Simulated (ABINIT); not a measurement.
# Zero-point renormalisation of the gap of AlN by perturbation theory

How far do phonons shift the band edges of AlN, and how fast does the sum over wavevectors converge?

Program: ABINIT 10.8.3. Level of theory: DFT LDA, scalar-relativistic, plane waves, PseudoDojo norm-conserving pseudopotentials. Results are calculated unless marked as measured.

## 1. The starting structure

The structure is cubic, space group Fm-3m (No. 225). Conventional cell: a = 4.069 Å, b = 4.069 Å, c = 4.069 Å, α = 90.00°, β = 90.00°, γ = 90.00°. Nearest to Al lie 6 N at 2.03 Å. Nearest to N lie 6 Al at 2.03 Å. Farther neighbours and most contacts between anions are not listed.

## 2. Ground state

The ground state, with its potential written out for the Sternheimer part of the self-energy.

File gs.abi:

```
# ground state
tolvrs 1.0d-16
prtden 1
prtwf 1

# basis, mesh and filling
ecut 42.0
ngkpt 8 8 8
nshiftk 1
shiftk 0.0 0.0 0.0
istwfk *1
occopt 1
nband 4
nstep 100
diemac 9.0
prtebands 0
prtgsr 0

# cell and atoms
acell 5.437201167 5.437201167 5.437201167
rprim 
    -0.7071067812 0.0 0.7071067812
    0.0 0.7071067812 0.7071067812
    -0.7071067812 0.7071067812 0.0
ntypat 2
znucl 13 7
natom 2
typat 1 2
xred 
    0.5 0.5 0.5
    0.0 0.0 0.0
pp_dirpath "./pseudo"
pseudos "Al.upf, N.upf"

prtpot 1
```

Command:

```console
$ OMP_NUM_THREADS=1 mpirun -n 4 abinit gs.abi > gs.log
```

Numbers of over 12 decimals in the logs are rounded to 6 here.

Output:

```text
- input  file    -> gs.abi
- output file    -> gs.abo
- root for input  files -> gsi
- root for output files -> gso

 Symmetries : space group Fm -3 m (#225); Bravais cF (face-center cubic)
================================================================================
 Values of the parameters that define the memory need of the present run
     intxc =       0    ionmov =       0      iscf =       7    lmnmax =       6
     lnmax =       6     mgfft =      32  mpssoang =       3    mqgrid =    3001
[...]
0.04688    0.09375    0.04688    0.02344    0.01172
           xangst     -2.0345179988E+00  2.0345179988E+00  2.0345179988E+00
[...]
xcart     -3.8446818159E+00  3.8446818159E+00  3.8446818159E+00
                       0.0000000000E+00  0.0000000000E+00  0.0000000000E+00
             xred      5.0000000000E-01  5.0000000000E-01  5.0000000000E-01
                       0.0000000000E+00  0.0000000000E+00  0.0000000000E+00
            znucl       13.00000    7.00000

================================================================================
[key lines of the parts left out:]
pressure_GPa:  -1.2185E+01
```

The job ended after 5.5 s (4 MPI ranks of Intel Xeon at 2.70GHz, shared host; peak memory 0.07 GiB; 21 s of CPU time).

This step gave:

| Property | Result |
| --- | --- |
| free energy | -349.2690 eV |
| volume per atom | 8.421 Å³ |
| pressure | -12.18 GPa |

At -12.2 GPa the cell is away from the equilibrium volume of this level: left free, it would shrink.

## 3. Phonons and first-order potentials

Phonons and first-order potentials on the 4×4×4 mesh, with the field response for the long-range dipole terms.

File dfpt.abi:

```
ndtset 9

# common to the responses
getwfk_filepath "gso_WFK"
nqpt 1
kptopt 3
rfphon 1
rfatpol 1 2
rfdir 1 1 1
tolvrs 1.0d-08
prtpot 1
prtwf 0
prepgkk 0

# d/dk
qpt1 0.0 0.0 0.0
kptopt1 2
rfphon1 0
rfelfd1 2
iscf1 -3
tolvrs1 0.0
tolwfr1 1.0d-18
prtwf1 1
prtpot1 0

# zone centre: displacements and field
qpt2 0.0 0.0 0.0
kptopt2 2
rfelfd2 3
getddk2 1

# the other wavevectors
qpt3 0.25 0.0 0.0
qpt4 0.5 0.0 0.0
qpt5 0.25 0.25 0.0
qpt6 0.5 0.25 0.0
qpt7 -0.25 0.25 0.0
qpt8 0.5 0.5 0.0
qpt9 -0.25 0.5 0.25
getwfq_filepath3 "gso_WFK"
getwfq_filepath4 "gso_WFK"
getwfq_filepath5 "gso_WFK"
getwfq_filepath6 "gso_WFK"
getwfq_filepath7 "gso_WFK"
getwfq_filepath8 "gso_WFK"
getwfq_filepath9 "gso_WFK"

# basis, mesh and filling
ecut 42.0
ngkpt 8 8 8
nshiftk 1
shiftk 0.0 0.0 0.0
istwfk *1
occopt 1
nband 4
nstep 100
diemac 9.0
prtebands 0
prtgsr 0

# cell and atoms
acell 5.437201167 5.437201167 5.437201167
rprim 
    -0.7071067812 0.0 0.7071067812
    0.0 0.7071067812 0.7071067812
    -0.7071067812 0.7071067812 0.0
ntypat 2
znucl 13 7
natom 2
typat 1 2
xred 
    0.5 0.5 0.5
    0.0 0.0 0.0
pp_dirpath "./pseudo"
pseudos "Al.upf, N.upf"
```

Command:

```console
$ OMP_NUM_THREADS=1 mpirun -n 4 abinit dfpt.abi > dfpt.log
```

Output:

```text
- input  file    -> dfpt.abi
- output file    -> dfpt.abo
- root for input  files -> dfpti
- root for output files -> dfpto

 DATASET    1 : space group Fm -3 m (#225); Bravais cF (face-center cubic)
================================================================================
 Values of the parameters that define the memory need for DATASET  1 (RF).
     intxc =       0      iscf =      -3    lmnmax =       6     lnmax =       6
     mgfft =      32  mpssoang =       3    mqgrid =    3001     natom =       2
[...]
[...]
                       outvars : Printing only first  50 k-points.
           xangst     -2.0345179988E+00  2.0345179988E+00  2.0345179988E+00
[...]
xcart     -3.8446818159E+00  3.8446818159E+00  3.8446818159E+00
                       0.0000000000E+00  0.0000000000E+00  0.0000000000E+00
             xred      5.0000000000E-01  5.0000000000E-01  5.0000000000E-01
                       0.0000000000E+00  0.0000000000E+00  0.0000000000E+00
            znucl       13.00000    7.00000

================================================================================
```

Elapsed: 13 min, on 4 MPI ranks; peak memory 0.13 GiB; 53 min of CPU time.

ε∞:

```
5.14 0.00 0.00
0.00 5.14 0.00
0.00 0.00 5.14
```

The ε∞ is isotropic, 5.14.

## 4. Bands for the sum, k-mesh 4×4×4

The sum over wavevectors needs wavefunctions at k + q, with a few empty bands.

File nscf4_14.abi:

```
# bands on the mesh of the sum
iscf -2
getden_filepath "gso_DEN"
tolwfr 1.0d-16
nbdbuf 4
prtwf 1

# basis, mesh and filling
ecut 42.0
ngkpt 4 4 4
nshiftk 1
shiftk 0.0 0.0 0.0
istwfk *1
occopt 1
nband 18
nstep 100
diemac 9.0
prtebands 0
prtgsr 0

# cell and atoms
acell 5.437201167 5.437201167 5.437201167
rprim 
    -0.7071067812 0.0 0.7071067812
    0.0 0.7071067812 0.7071067812
    -0.7071067812 0.7071067812 0.0
ntypat 2
znucl 13 7
natom 2
typat 1 2
xred 
    0.5 0.5 0.5
    0.0 0.0 0.0
pp_dirpath "./pseudo"
pseudos "Al.upf, N.upf"
```

Command:

```console
$ OMP_NUM_THREADS=1 mpirun -n 4 abinit nscf4_14.abi > nscf4_14.log
```

Output:

```text
- input  file    -> nscf4_14.abi
- output file    -> nscf4_14.abo
- root for input  files -> nscf4_14i
- root for output files -> nscf4_14o

 Symmetries : space group Fm -3 m (#225); Bravais cF (face-center cubic)
================================================================================
 Values of the parameters that define the memory need of the present run
     intxc =       0    ionmov =       0      iscf =      -2    lmnmax =       6
     lnmax =       6     mgfft =      32  mpssoang =       3    mqgrid =    3001
[...]
typat      1  2
              wtk        0.01563    0.12500    0.06250    0.09375    0.37500    0.18750
                         0.04688    0.09375
           xangst     -2.0345179988E+00  2.0345179988E+00  2.0345179988E+00
[...]
xcart     -3.8446818159E+00  3.8446818159E+00  3.8446818159E+00
                       0.0000000000E+00  0.0000000000E+00  0.0000000000E+00
             xred      5.0000000000E-01  5.0000000000E-01  5.0000000000E-01
                       0.0000000000E+00  0.0000000000E+00  0.0000000000E+00
            znucl       13.00000    7.00000

================================================================================
```

Wall time 5.2 s (4 MPI ranks); peak memory 0.07 GiB.

This step gave:

```yaml
gap_on_the_mesh_of_this_run: 4.303 eV
```

## 5. Self-energy, k-mesh 4×4×4, fine mesh 4×4×4

The Fan–Migdal and Debye–Waller terms at the band edges. High empty bands enter by the Sternheimer equation, and the divergence of polar coupling at the zone centre is integrated analytically.

File eph_q4.abi:

```
# electron-phonon self-energy
optdriver 7
eph_task 4
getddb_filepath "merged_DDB"
getdvdb_filepath "merged_DVDB"
getwfk_filepath "nscf4_14o_WFK"
getpot_filepath "gso_POT"
ddb_ngqpt 4 4 4
eph_ngqpt_fine 4 4 4
eph_stern 1
eph_intmeth 1
zcut 0.01 eV
tmesh 0.0 100.0 9
gw_qprange 0
symsigma 1
eph_frohl_ntheta 12
nfreqsp 241
freqspmax 2.4 eV
prtphdos 0
mixprec 1
boxcutmin 1.1
tolwfr 1.0d-14

# basis, mesh and filling
ecut 42.0
ngkpt 4 4 4
nshiftk 1
shiftk 0.0 0.0 0.0
istwfk *1
occopt 1
nband 14
nstep 100
diemac 9.0
prtebands 0
prtgsr 0

# cell and atoms
acell 5.437201167 5.437201167 5.437201167
rprim 
    -0.7071067812 0.0 0.7071067812
    0.0 0.7071067812 0.7071067812
    -0.7071067812 0.7071067812 0.0
ntypat 2
znucl 13 7
natom 2
typat 1 2
xred 
    0.5 0.5 0.5
    0.0 0.0 0.0
pp_dirpath "./pseudo"
pseudos "Al.upf, N.upf"
```

File mrgddb.in:

```
merged_DDB
merged
8
dfpto_DS2_DDB
dfpto_DS3_DDB
dfpto_DS4_DDB
dfpto_DS5_DDB
dfpto_DS6_DDB
dfpto_DS7_DDB
dfpto_DS8_DDB
dfpto_DS9_DDB
```

File mrgdv.in:

```
merged_DVDB
merged
28
dfpto_DS2_POT1
dfpto_DS2_POT4
dfpto_DS3_POT1
dfpto_DS3_POT2
dfpto_DS3_POT4
dfpto_DS3_POT5
dfpto_DS4_POT1
dfpto_DS4_POT2
dfpto_DS4_POT4
dfpto_DS4_POT5
dfpto_DS5_POT1
dfpto_DS5_POT4
dfpto_DS6_POT1
dfpto_DS6_POT2
dfpto_DS6_POT3
dfpto_DS6_POT4
dfpto_DS6_POT5
dfpto_DS6_POT6
dfpto_DS7_POT1
dfpto_DS7_POT3
dfpto_DS7_POT4
dfpto_DS7_POT6
dfpto_DS8_POT1
dfpto_DS8_POT4
dfpto_DS9_POT1
dfpto_DS9_POT2
dfpto_DS9_POT4
dfpto_DS9_POT5
```

Command:

```console
$ OMP_NUM_THREADS=1 mpirun -n 4 abinit eph_q4.abi > eph_q4.log
```

Output:

```text
- input  file    -> eph_q4.abi
- output file    -> eph_q4.abo
- root for input  files -> eph_q4i
- root for output files -> eph_q4o

 Symmetries : space group Fm -3 m (#225); Bravais cF (face-center cubic)
================================================================================
 Values of the parameters that define the memory need of the present run
     intxc =       0    ionmov =       0      iscf =       7    lmnmax =       6
     lnmax =       6     mgfft =      18  mpssoang =       3    mqgrid =    3001
[...]
tolwfr      1.00000000E-14
            tmesh      0.00000000E+00  1.00000000E+02  9.00000000E+00
            typat      1  2
           xangst     -2.0345179988E+00  2.0345179988E+00  2.0345179988E+00
[...]
xcart     -3.8446818159E+00  3.8446818159E+00  3.8446818159E+00
                       0.0000000000E+00  0.0000000000E+00  0.0000000000E+00
             xred      5.0000000000E-01  5.0000000000E-01  5.0000000000E-01
                       0.0000000000E+00  0.0000000000E+00  0.0000000000E+00
             zcut      3.67493222E-04 Hartree
            znucl       13.00000    7.00000

================================================================================
```

Run time: 5.9 s. Hardware: 4 MPI ranks; peak memory 0.09 GiB.

Bands 1 to 4 are filled. Self energy, by row:

```
T (K)   k1   k2  k3  band  E_KS (eV)  E_QP (eV)  E_QP - E_KS (eV)  Re Sigma(E_KS) (eV)  Im Sigma(E_KS) (eV)      Z  Fan-Migdal (eV)  Debye-Waller (eV)
    0    0    0   0     2      9.227      9.511             0.284                0.312               -0.001  0.909           -2.563              2.876
    0    0    0   0     3      9.227      9.511             0.284                0.312               -0.001  0.909           -2.563              2.876
    0    0    0   0     4      9.227      9.511             0.284                0.312               -0.001  0.909           -2.563              2.876
    0    0    0   0     5      14.73      14.32            -0.404               -0.424                    0  0.953           -0.772              0.347
  300    0    0   0     2      9.227       9.51             0.283                0.318               -0.001  0.889           -3.267              3.585
  300    0    0   0     3      9.227       9.51             0.283                0.318               -0.001  0.889           -3.267              3.585
  300    0    0   0     4      9.227       9.51             0.283                0.318               -0.001  0.889           -3.267              3.585
  300    0    0   0     5      14.73      14.29            -0.434               -0.459               -0.001  0.947           -0.905              0.446
  600    0    0   0     2      9.227      9.514             0.286                0.342               -0.002  0.837           -5.257                5.6
  600    0    0   0     3      9.227      9.514             0.286                0.342               -0.002  0.837           -5.257                5.6
  600    0    0   0     4      9.227      9.514             0.286                0.342               -0.002  0.837           -5.257                5.6
  600    0    0   0     5      14.73      14.21            -0.521               -0.564               -0.001  0.923           -1.273              0.709
    0  0.5  0.5   0     3       6.47      6.687             0.217                0.238               -0.001  0.913           -1.715              1.954
    0  0.5  0.5   0     4       6.47      6.687             0.217                0.238               -0.001  0.913           -1.715              1.954
    0  0.5  0.5   0     5      13.53      13.23            -0.299               -0.307                    0  0.975           -0.435              0.129
  300  0.5  0.5   0     3       6.47       6.68              0.21                0.234               -0.001  0.896           -2.205              2.439
  300  0.5  0.5   0     4       6.47       6.68              0.21                0.234               -0.001  0.896           -2.205              2.439
  300  0.5  0.5   0     5      13.53      13.22            -0.308               -0.318                    0  0.969           -0.513              0.195
  600  0.5  0.5   0     3       6.47      6.661             0.191                0.224               -0.002  0.853           -3.589              3.813
  600  0.5  0.5   0     4       6.47      6.661             0.191                0.224               -0.002  0.853           -3.589              3.813
  600  0.5  0.5   0     5      13.53       13.2            -0.334               -0.351                    0  0.953           -0.687              0.336
```

Non-adiabatic Allen-Heine-Cardona theory, fixed cell. Shift of the fundamental gap, on the mass shell against temperature:

| temperature (K) | shift of the fundamental gap, on the mass shell (meV) |
| --- | --- |
| 0 | -619 |
| 100 | -620 |
| 200 | -625 |
| 300 | -636 |
| 400 | -652 |
| 500 | -672 |
| 600 | -693 |
| 700 | -715 |
| 800 | -739 |

## 6. Self-energy, k-mesh 8×8×8, fine mesh 8×8×8

A denser mesh for the sum, with the potentials interpolated from the coarse one.

eph_q8.abi, as its differences from eph_q4.abi of step 5:

```diff
@@ -5,6 +5,6 @@
 getdvdb_filepath "merged_DVDB"
-getwfk_filepath "nscf4_14o_WFK"
+getwfk_filepath "nscf8_14o_WFK"
 getpot_filepath "gso_POT"
 ddb_ngqpt 4 4 4
-eph_ngqpt_fine 4 4 4
+eph_ngqpt_fine 8 8 8
 eph_stern 1
@@ -25,3 +25,3 @@
 ecut 42.0
-ngkpt 4 4 4
+ngkpt 8 8 8
 nshiftk 1
```

Command:

```console
$ OMP_NUM_THREADS=1 mpirun -n 4 abinit eph_q8.abi > eph_q8.log
```

Output:

```text
- input  file    -> eph_q8.abi
- output file    -> eph_q8.abo
- root for input  files -> eph_q8i
- root for output files -> eph_q8o

 Symmetries : space group Fm -3 m (#225); Bravais cF (face-center cubic)
================================================================================
 Values of the parameters that define the memory need of the present run
     intxc =       0    ionmov =       0      iscf =       7    lmnmax =       6
     lnmax =       6     mgfft =      18  mpssoang =       3    mqgrid =    3001
[...]
tolwfr      1.00000000E-14
            tmesh      0.00000000E+00  1.00000000E+02  9.00000000E+00
            typat      1  2
           xangst     -2.0345179988E+00  2.0345179988E+00  2.0345179988E+00
[...]
xcart     -3.8446818159E+00  3.8446818159E+00  3.8446818159E+00
                       0.0000000000E+00  0.0000000000E+00  0.0000000000E+00
             xred      5.0000000000E-01  5.0000000000E-01  5.0000000000E-01
                       0.0000000000E+00  0.0000000000E+00  0.0000000000E+00
             zcut      3.67493222E-04 Hartree
            znucl       13.00000    7.00000

================================================================================
```

Elapsed: 14 s, on 4 MPI ranks; peak memory 0.09 GiB; 55 s of CPU time.

Bands 1 to 4 are filled; E_QP and Z are left blank where the level sits near a pole and the linearised equation fails. Self energy, by row:

```
T (K)   k1   k2  k3  band  E_KS (eV)  E_QP (eV)  E_QP - E_KS (eV)  Re Sigma(E_KS) (eV)  Im Sigma(E_KS) (eV)      Z  Fan-Migdal (eV)  Debye-Waller (eV)
    0    0    0   0     2      9.227      9.407             0.179                0.219               -0.002  0.816             -2.7               2.92
    0    0    0   0     3      9.227      9.407             0.179                0.219               -0.002  0.816             -2.7               2.92
    0    0    0   0     4      9.227      9.407             0.179                0.219               -0.002  0.816             -2.7               2.92
    0    0    0   0     5      14.73      14.44            -0.292               -0.316               -0.001  0.926           -0.669              0.353
  300    0    0   0     2      9.227      9.404             0.177                 0.23               -0.003  0.767           -3.524              3.754
  300    0    0   0     3      9.227      9.404             0.177                 0.23               -0.003  0.767           -3.524              3.754
  300    0    0   0     4      9.227      9.404             0.177                 0.23               -0.003  0.767           -3.524              3.754
  300    0    0   0     5      14.73      14.41            -0.324               -0.355               -0.001  0.914           -0.823              0.468
  600    0    0   0     2      9.227      9.397              0.17                0.279               -0.007  0.609           -5.652              5.931
  600    0    0   0     3      9.227      9.397              0.17                0.279               -0.007  0.609           -5.652              5.931
  600    0    0   0     4      9.227      9.397              0.17                0.279               -0.007  0.609           -5.652              5.931
  600    0    0   0     5      14.73      14.32            -0.412               -0.472               -0.001  0.873           -1.224              0.752
    0  0.5  0.5   0     3       6.47          -                 -               -0.062                -0.09      -           -2.046              1.984
    0  0.5  0.5   0     4       6.47          -                 -               -0.062                -0.09      -           -2.046              1.984
    0  0.5  0.5   0     5      13.53      13.34            -0.194               -0.203                    0  0.957           -0.334              0.132
  300  0.5  0.5   0     3       6.47          -                 -               -0.077               -0.095      -           -2.631              2.555
  300  0.5  0.5   0     4       6.47          -                 -               -0.077               -0.095      -           -2.631              2.555
  300  0.5  0.5   0     5      13.53      13.32            -0.206               -0.217               -0.001   0.95           -0.423              0.206
  600  0.5  0.5   0     3       6.47          -                 -               -0.124               -0.115      -           -4.163              4.039
  600  0.5  0.5   0     4       6.47          -                 -               -0.124               -0.115      -           -4.163              4.039
  600  0.5  0.5   0     5      13.53      13.29            -0.242               -0.261               -0.001  0.927           -0.619              0.358
```

Non-adiabatic Allen-Heine-Cardona theory, fixed cell. Shift of the fundamental gap, on the mass shell against temperature:

```csv
temperature (K),"shift of the fundamental gap, on the mass shell (meV)"
0,-422
100,-423
200,-431
300,-447
400,-473
500,-505
600,-540
700,-578
800,-618
```

On the mass shell the zero-point shift moves by +197 meV from the mesh before.

[end of part 1 of 2]

[Launcher and loader lines and one remark on files are left out of these logs.]

[Logs are printed without paths, hosts, clocks, repeated set-up lines and the standing remarks that a program may print on its own settings, such as how far it seeks lower states.]

[Hosts, paths, dates, database ids (printed as entryN), source tags and the programs' standing remarks are cut or masked in the printed files.]
